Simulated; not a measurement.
**From PBE to G0W0: ZnHOF (Pnma)**

Wanted: the gap of ZnHOF (Pnma) with a many-body correction, and the time that it takes.

Program: an electronic-structure code. Level of theory: PBE, then G0W0 on it, plane waves, PAW. Results are calculated unless marked as measured.

Report form: the programs' logs are mostly left out.

In doubt: masses and optical values from hybrid runs of this build are listed as unsure (in some of the runs), which bears on the screening that GW takes from such a start.

**1. Starting point**

The structure is orthorhombic, space group Pnma (No. 62). The conventional cell has a = 10.228 Å, b = 3.112 Å, c = 4.716 Å, α = 90.00°, β = 90.00°, γ = 90.00°. Nearest to Zn lie 3 F at 2.02 to 2.05 Å and 3 O at 2.12 to 2.13 Å. Nearest to H lie 1 O at 0.90 Å. O has 1 H at 0.90 Å and 3 Zn at 2.12 to 2.13 Å nearest. Nearest to F lie 3 Zn at 2.02 to 2.05 Å. Farther neighbours and most contacts between anions are not listed.

The start is a cell from the Crystallography Open Database.

**2. Relaxation**

The structure is relaxed first.

This step: DFT, PBE, plane waves, PAW; PAW set soft_1.

The input, input.yaml:

```yaml
crystal:
  lattice:
    - [10.228, 0.0, 0.0]
    - [0.0, 3.1125, 0.0]
    - [0.0, 0.0, 4.7165]
  atoms:
    - { symbol: Zn, position: [0.13816, 0.75, 0.5313] }
    - { symbol: Zn, position: [0.36184, 0.25, 0.0313] }
    - { symbol: Zn, position: [0.63816, 0.75, 0.9687] }
    - { symbol: Zn, position: [0.86184, 0.25, 0.4687] }
    - { symbol: H, position: [0.9394, 0.75, 0.9029] }
    - { symbol: H, position: [0.5606, 0.25, 0.4029] }
    - { symbol: H, position: [0.4394, 0.75, 0.5971] }
    - { symbol: H, position: [0.0606, 0.25, 0.0971] }
    - { symbol: O, position: [0.449, 0.75, 0.787] }
    - { symbol: O, position: [0.051, 0.25, 0.287] }
    - { symbol: O, position: [0.949, 0.75, 0.713] }
    - { symbol: O, position: [0.551, 0.25, 0.213] }
    - { symbol: F, position: [0.204, 0.25, 0.774] }
    - { symbol: F, position: [0.296, 0.75, 0.274] }
    - { symbol: F, position: [0.704, 0.25, 0.726] }
    - { symbol: F, position: [0.796, 0.75, 0.226] }
kpoints:
  mp_grid: { grid: [2, 6, 4] }
hamiltonian:
  xc: pbe
  pseudopotentials: { kind: paw, paw: { folder: soft_1 } }
scf:
  occupations: { method: fermi_dirac, width: 0.02 }
relax:
  f_tol: 0.02
  max_steps: 60
output:
  write_density: true
  write_potential: true
  elf: true
  volumetric_format: npy
```

Command:

```sh
> dft run input.yaml --threads 2 --pin off --max-ram 92160MiB --backend cuda --events-out ev --progress --plain --runs-dir out --devices 1 --max-vram 13GiB
```

Run time: 18 s. Hardware: 1 × NVIDIA H100 80GB HBM3 (shared by 6 runs) with 2 threads of AMD EPYC 7R13 (Zen 3), shared host; peak memory 1 GiB.

The steps of the relaxation:

| step | energy less that of the first step (eV) | largest force component (eV/Å) |
| --- | --- | --- |
| 1 | 0.0000 | 4.5591 |
| 2 | -0.7697 | 1.1507 |
| 3 | -0.9856 | 0.2344 |
| 4 | -1.0467 | 0.2126 |
| 5 | -1.0793 | 0.1071 |
| 6 | -1.0826 | 0.0352 |
| 7 | -1.0834 | 0.0192 |

The run keeps the 8 symmetry operations that it works with, so distortions that break them were not tested.

The atoms that moved most (Å):

| atom | dx | dy | dz | length |
| --- | --- | --- | --- | --- |
| H5 | -0.259 | 0.000 | 0.004 | 0.259 |
| H6 | 0.259 | 0.000 | 0.004 | 0.259 |
| H8 | 0.259 | 0.000 | -0.004 | 0.259 |
| H7 | -0.259 | 0.000 | -0.004 | 0.259 |
| F14 | 0.107 | 0.000 | 0.132 | 0.170 |
| F15 | -0.107 | 0.000 | -0.132 | 0.170 |
| F16 | 0.107 | 0.000 | -0.132 | 0.170 |
| F13 | -0.107 | 0.000 | 0.132 | 0.170 |

**3. The PBE band structure**

Levels along a band path and on the mesh show where this functional puts the band edges.

The input, input.yaml:

```yaml
crystal:
  lattice:
    - [10.228, 0.0, 0.0]
    - [0.0, 3.1125, 0.0]
    - [0.0, 0.0, 4.7165]
  atoms:
    - { symbol: Zn, position: [0.1282184739, 0.75, 0.524912331] }
    - { symbol: Zn, position: [0.3717815261, 0.25, 0.024912331] }
    - { symbol: Zn, position: [0.6282184739, 0.75, 0.975087669] }
    - { symbol: Zn, position: [0.8717815261, 0.25, 0.475087669] }
    - { symbol: H, position: [0.9141167078, 0.75, 0.9037693427] }
    - { symbol: H, position: [0.5858832922, 0.25, 0.4037693427] }
    - { symbol: H, position: [0.4141167078, 0.75, 0.5962306573] }
    - { symbol: H, position: [0.0858832922, 0.25, 0.0962306573] }
    - { symbol: O, position: [0.4418459365, 0.75, 0.795157278] }
    - { symbol: O, position: [0.0581540635, 0.25, 0.295157278] }
    - { symbol: O, position: [0.9418459365, 0.75, 0.704842722] }
    - { symbol: O, position: [0.5581540635, 0.25, 0.204842722] }
    - { symbol: F, position: [0.1935687898, 0.25, 0.8019459431] }
    - { symbol: F, position: [0.3064312102, 0.75, 0.3019459431] }
    - { symbol: F, position: [0.6935687898, 0.25, 0.6980540569] }
    - { symbol: F, position: [0.8064312102, 0.75, 0.1980540569] }
kpoints:
  mp_grid: { grid: [2, 8, 6] }
  band_path:
    path:
      - [[0.0, 0.0, 0.0], [0.5, 0.0, 0.0], [0.5, 0.5, 0.0], [0.0, 0.5, 0.0], [0.0, 0.0, 0.0], [0.0, 0.0, 0.5], [0.5, 0.0, 0.5], [0.5, 0.5, 0.5], [0.0, 0.5, 0.5], [0.0, 0.0, 0.5]]
      - [[0.5, 0.0, 0.0], [0.5, 0.0, 0.5]]
      - [[0.0, 0.5, 0.0], [0.0, 0.5, 0.5]]
      - [[0.5, 0.5, 0.0], [0.5, 0.5, 0.5]]
    npoints: 10
hamiltonian:
  xc: pbe
  pseudopotentials: { kind: paw, paw: { folder: soft_1 } }
scf:
  occupations: { method: fermi_dirac, width: 0.02 }
  n_extra_bands: 9
output:
  eigenvalues: true
  forces: true
  stress: true
  write_density: true
  write_potential: true
  elf: true
  volumetric_format: npy
```

Elapsed: 20 s, on 1 × NVIDIA H100 80GB HBM3 (shared by 6 runs) with 2 threads; peak memory 1.1 GiB.

This step gave:

| Quantity | Value |
| --- | --- |
| pressure | 4.733 GPa |
| filled bands | 52 |
| gap | 2.728 eV |
| valence top at | Γ |
| conduction bottom at | Γ |
| least direct gap | 2.728 eV |

Over mesh and path the gap is 2.728 eV, direct, at k = Γ. The pressure in this cell is 5 GPa; the cell is kept.

Electronic bands along the path, in eV, zero at the top of the highest nominally filled band:

| point | band 49 | band 50 | band 51 | band 52 | band 53 | band 54 | band 55 | band 56 |
| --- | --- | --- | --- | --- | --- | --- | --- | --- |
| Γ | -0.50 | -0.33 | -0.07 | 0.00 | 2.73 | 5.05 | 5.45 | 7.46 |
| halfway | -0.50 | -0.37 | -0.05 | -0.01 | 2.96 | 4.35 | 6.12 | 7.32 |
| X | -0.44 | -0.44 | -0.03 | -0.03 | 3.56 | 3.56 | 6.83 | 6.83 |
| halfway | -0.98 | -0.98 | -0.47 | -0.47 | 4.99 | 4.99 | 7.56 | 7.56 |
| S | -0.77 | -0.77 | -0.77 | -0.77 | 7.32 | 7.32 | 7.32 | 7.32 |
| halfway | -1.02 | -1.02 | -0.57 | -0.57 | 7.26 | 7.26 | 7.40 | 7.40 |
| Y | -1.17 | -1.17 | -0.49 | -0.49 | 7.24 | 7.24 | 7.45 | 7.45 |
| halfway | -0.86 | -0.78 | -0.78 | -0.69 | 4.53 | 5.93 | 6.57 | 7.92 |
| Γ | -0.50 | -0.33 | -0.07 | 0.00 | 2.73 | 5.05 | 5.45 | 7.46 |
| halfway | -0.51 | -0.37 | -0.14 | -0.08 | 3.56 | 5.37 | 5.80 | 6.93 |
| Z | -0.44 | -0.44 | -0.19 | -0.19 | 5.17 | 5.17 | 6.29 | 6.29 |
| halfway | -0.44 | -0.44 | -0.19 | -0.19 | 5.28 | 5.28 | 6.10 | 6.10 |
| U | -0.44 | -0.44 | -0.19 | -0.19 | 5.47 | 5.47 | 5.85 | 5.85 |
| halfway | -0.80 | -0.80 | -0.61 | -0.61 | 6.30 | 6.30 | 6.71 | 6.71 |
| R | -0.71 | -0.71 | -0.71 | -0.71 | 7.28 | 7.28 | 7.28 | 7.28 |
| halfway | -0.83 | -0.83 | -0.63 | -0.63 | 7.16 | 7.16 | 7.40 | 7.40 |
| T | -0.90 | -0.90 | -0.60 | -0.60 | 7.11 | 7.11 | 7.45 | 7.45 |
| halfway | -0.86 | -0.86 | -0.55 | -0.55 | 6.19 | 6.19 | 6.93 | 6.93 |
| Z | -0.44 | -0.44 | -0.19 | -0.19 | 5.17 | 5.17 | 6.29 | 6.29 |
| jump to X | -0.44 | -0.44 | -0.03 | -0.03 | 3.56 | 3.56 | 6.83 | 6.83 |
| halfway | -0.44 | -0.44 | -0.10 | -0.10 | 4.22 | 4.22 | 6.74 | 6.74 |
| U | -0.44 | -0.44 | -0.19 | -0.19 | 5.47 | 5.47 | 5.85 | 5.85 |
| jump to Y | -1.17 | -1.17 | -0.49 | -0.49 | 7.24 | 7.24 | 7.45 | 7.45 |
| halfway | -1.01 | -1.01 | -0.53 | -0.53 | 7.07 | 7.07 | 7.59 | 7.59 |
| T | -0.90 | -0.90 | -0.60 | -0.60 | 7.11 | 7.11 | 7.45 | 7.45 |
| jump to S | -0.77 | -0.77 | -0.77 | -0.77 | 7.32 | 7.32 | 7.32 | 7.32 |

ELF in the ac plane at fractional y = 0.250, with atoms of Zn and H and O and F within 0.2 Å of it. It is the smooth field of the valence electrons, not physical close to the nuclei.

Ten even steps from '0' (0.00) to '9' (0.95), each cell a mean:
```
00126875100001001001110000000
00158777311110000025663100000
00168668400100000267786200000
00047787400000000477577201100
00014665200000000378785111110
01100111000000001147762100010
35541000000000147622321100001
77885100000001379961000100012
85586200000003678972000111115
85575100000114874673000000126
78984000011012874784000000015
58983000100001577873000000002
26741331100001145520000000000
```
Columns run along a (10.2 Å), rows up along c (4.7 Å). Atoms in or near the plane, at fractional coordinates: Zn at (0.37, 0.02), Zn at (0.87, 0.48), H at (0.59, 0.40), H at (0.09, 0.10), O at (0.06, 0.30), O at (0.56, 0.20), F at (0.19, 0.80), F at (0.69, 0.70).

Valence density in the ac plane at fractional y = 0.250, with atoms of Zn and H and O and F within 0.2 Å of it. It is the smooth field of the valence electrons, not physical close to the nuclei.

Ten steps, logarithmic in the rise over the least value, from '_' (0 e/Å³) to '@' (36 e/Å³), each cell a mean:
```
______..::----::..--****--..______________________________
______..==****==....::::..__________..::::..______________
______::++####==..__________________::++**==::____________
______..--++++--..________________..--**##**--..__________
________..::::..____________________::++**++::..::::::..__
____________________________________..----::..::++##++::__
........________________________......__..__..::##@@%%--..
--====--..____________________..----..________::++##**::..
==****==..__________________..--====::________..::--::..::
==****==..________________..--++**++::__________________..
::====--..________..----::..--++**++--__________________..
..::--::..______..--####==..::--==--::____________________
__......__..____..++@@@@**::........______________________
```
Columns run along a (10.2 Å), rows up along c (4.7 Å). Atoms in or near the plane, at fractional coordinates: Zn at (0.37, 0.02), Zn at (0.87, 0.48), H at (0.59, 0.40), H at (0.09, 0.10), O at (0.06, 0.30), O at (0.56, 0.20), F at (0.19, 0.80), F at (0.69, 0.70).

**4. The quasiparticle correction**

G0W0 replaces the xc potential by a self-energy built once from the orbitals of the start. Levels are corrected in the window of bands that the input names, at points of the mesh.

This step: G0W0 on PBE, plane waves, PAW; PAW set soft_1.

input.yaml, the sections that differ from step 3:

```yaml
kpoints:
  mp_grid: { grid: [2, 4, 4] }
scf:
  occupations: { method: fixed }
gw:
  n_empty_bands: 690
  ecut_chi: 160.0
  qp_bands: [v4, c4]
  qp_kpoints: band_edges
  screening: { model: contour_deformation }
# crystal, hamiltonian: as in step 3
# output: removed
```

Wall time 48 s (1 × NVIDIA H100 80GB HBM3 (shared by 6 runs) with 2 threads); peak memory 3.2 GiB; 70 s of CPU time.

Numbers from this step:

- bands summed: 742
- RPA ε∞ on this mesh (eigenvalues): 2.708, 2.888, 2.944
- plane waves in the screening matrix: 699
- q-points in the mesh: 32
- G0W0 gap over the corrected points: 5.310 eV
- k of the valence top: 0, 0, 0
- k of the conduction bottom: 0, 0, 0
- starting gap on the mesh: 2.726 eV
- Z at the valence top: 0.7794
- Z at the conduction bottom: 0.8479
- least direct G0W0 gap over the corrected points: 5.310 eV

Over 10 of 18 irreducible mesh points the G0W0 gap is 5.310 eV, direct, at k = Γ. The PBE gap of this run on the mesh is 2.726 eV. The two states that bound the G0W0 gap lie that far apart at the start, so the correction of the gap is 5.310 − 2.726 = +2.584 eV. The start of this run differs from the step before in mesh (2×8×6 and 2×4×4).

Labels follow the order of the start: v1 is the top filled band, c1 the lowest empty one; levels that stay degenerate share a row, the window can cut a multiplet, doubted levels are not marked in this list, bands outside the window were not corrected, and the list may be a part of the corrected levels. The levels before and after the correction (eV, zero at the valence-band top of each column):

|  | conduction bottom | valence top |
| --- | --- | --- |
| Kohn-Sham | 2.73 | 0.00 |
| G0W0 | 5.31 | 0.00 |

|  | level | occupation | energy (eV) |
| --- | --- | --- | --- |
| Kohn-Sham | Γ v4 | 2 | -0.500 |
| Kohn-Sham | Γ v3 | 2 | -0.333 |
| Kohn-Sham | Γ v2 | 2 | -0.070 |
| Kohn-Sham | Γ v1 | 2 | 0.000 |
| Kohn-Sham | Γ c1 | 0 | 2.726 |
| Kohn-Sham | Γ c2 | 0 | 5.044 |
| Kohn-Sham | Γ c3 | 0 | 5.452 |
| Kohn-Sham | Γ c4 | 0 | 7.461 |
| G0W0 | Γ v4 | 2 | -0.685 |
| G0W0 | Γ v3 | 2 | -0.486 |
| G0W0 | Γ v2 | 2 | -0.093 |
| G0W0 | Γ v1 | 2 | 0.000 |
| G0W0 | Γ c1 | 0 | 5.310 |
| G0W0 | Γ c2 | 0 | 7.916 |
| G0W0 | Γ c3 | 0 | 8.343 |
| G0W0 | Γ c4 | 0 | 10.532 |

The parts of the quasiparticle energy for the two states that bound the G0W0 gap, in eV on the run's own scale (QP = start + Σx + Σc − Vxc, with Σc at the quasiparticle energy):

| edge | k | band | start | Σx | Σc | Vxc | Z | QP |
| --- | --- | --- | --- | --- | --- | --- | --- | --- |
| valence top | Γ | 52 | 4.682 | −33.404 | 5.214 | −26.577 | 0.779 | 3.070 |
| conduction bottom | Γ | 53 | 7.408 | −9.541 | −3.581 | −14.095 | 0.848 | 8.380 |

**5. Side by side**

Each gap is the least one over the points named; times are wall times on shared hosts, not benchmarks. A G0W0 time includes the run's own self-consistent start. Rows marked * are further runs, not shown as steps, whose inputs differ from the G0W0 step on the same start in the columns given; solver thresholds can differ too.

| level | mesh | files, cutoff | bands summed, screening | points | gap (eV) | valence top | conduction bottom | least direct gap (eV) | time |
| --- | --- | --- | --- | --- | --- | --- | --- | --- | --- |
| PBE | 2×8×6 | soft_1 PAW, 420 eV | - | mesh and path | 2.728 | Γ | Γ | 2.728 | 20 s |
| G0W0@PBE* | 2×4×4 | soft_1 PAW, 420 eV | 165, 48 eV | 10 of 18 irreducible mesh points | 5.574 | Γ | Γ | 5.574 | 12 s |
| G0W0@PBE* | 2×4×4 | soft_1 PAW, 420 eV | 372, 96 eV | 10 of 18 irreducible mesh points | 5.238 | Γ | Γ | 5.238 | 19 s |
| G0W0@PBE | 2×4×4 | soft_1 PAW, 420 eV | 742, 160 eV | 10 of 18 irreducible mesh points | 5.310 | Γ | Γ | 5.310 | 48 s |
| G0W0@PBE* | 2×4×2 | soft_1 PAW, 420 eV | 372, 96 eV | 8 of 12 irreducible mesh points | 5.233 | Γ | Γ | 5.233 | 15 s |
| G0W0@PBE* | 2×4×4 | soft_1 PAW, 420 eV | 372, 96 eV, plasmon pole | 10 of 18 irreducible mesh points | 5.261 | Γ | Γ | 5.261 | 28 s |

**6. Summary of results**

| Quantity | Value |
| --- | --- |
| PBE gap over mesh and path | 2.728 eV, direct, at k = Γ |
| G0W0@PBE gap over 10 of 18 irreducible mesh points | 5.310 eV, direct, at k = Γ |
| GW settings | 2×4×4 mesh, 690 empty bands, screening to 160 eV, PAW set soft_1 files |
| known limits | finite bands, screening cutoff and k mesh; no spin-orbit coupling in G0W0; d shells not analysed |

Over 10 of 18 irreducible mesh points the G0W0 gap is 5.310 eV, direct, at k = Γ. The PBE gap of this run on the mesh is 2.726 eV. The two states that bound the G0W0 gap lie that far apart at the start, so the correction of the gap is 5.310 − 2.726 = +2.584 eV. The valence state moves by 3.070 − 4.682 = −1.612 eV and the conduction state by 8.380 − 7.408 = +0.972 eV, on the run's own scale; how far single levels stand from their limit in bands is not shown. Both edges that PBE shows over mesh and path lie at k points where levels were corrected. Levels at other points were not corrected, so a lower G0W0 gap elsewhere in the zone is not ruled out. From 165 bands and 48 eV to 742 bands and 160 eV the gap moves by 5.310 − 5.574 = −0.264 eV (rung by rung 5.574, 5.238, 5.310 eV); bands and screening cutoff rise together, so their parts are not told apart. The gap turns back along the series (5.574, 5.238, 5.310 eV), so no line is drawn and the limit is not known. With the 2×4×2 mesh in place of the 2×4×4 mesh and all else as in the G0W0@PBE row with 372 bands, the gap differs by 5.233 − 5.238 = −0.005 eV, and that of the start by 2.727 − 2.726 = +0.001 eV. With the plasmon pole model in place of the contour deformation model and all else as in the G0W0@PBE row with 372 bands, the gap differs by 5.261 − 5.238 = +0.023 eV. G0W0 on other starts in this series, not shown as steps and not all at these settings: 6.196 eV on HSE06 (2×4×4, soft_1 PAW, 372 bands, 96 eV) and 5.178 eV on LDA (2×4×4, soft_1 PAW, 372 bands, 96 eV). The G0W0 runs are scalar-relativistic. One-shot GW is known to converge slowly in bands for compounds with shallow d shells. The cell holds Zn; the filling of the d shell and its place against the gap were not analysed here. G0W0@PBE runs of this series with other atomic data on the same mesh, not shown as steps, give 5.204 eV (hard PAW, 1050 eV, 388 bands, screening to 96 eV; the table's row with the same empty bands and screening cutoff has 5.238 eV); where bands and cutoffs differ too, the part of the files is not isolated.

[Paths, hosts, dates, memory and timing lines, banners, echoed tables and standing remarks are left out of the program output.]

[Logs are printed without paths, hosts, clocks, repeated set-up lines and the standing remarks that a program may print on its own settings, such as how far it seeks lower states.]

[Runs of the session that timed out or met a known fault of the program may be left out.]

[Cells called generated may have been cut or substituted from an entry of the Crystallography Open Database or the Materials Project.]

[Hosts, paths, dates, database ids (printed as entryN), source tags and the programs' standing remarks are cut or masked in the printed files.]

[Where an RPA ε∞ is given, it is that of the G0W0 mesh and is not shown converged in it. Names of k-points follow the symmetry that the program found, which can be lower than the space group named. Band edges on a path are those of the sampled points; other points can move an edge, and change direct to indirect where valleys lie close.]

[Hybrid gaps are those of their k-mesh and are not shown converged in it.]
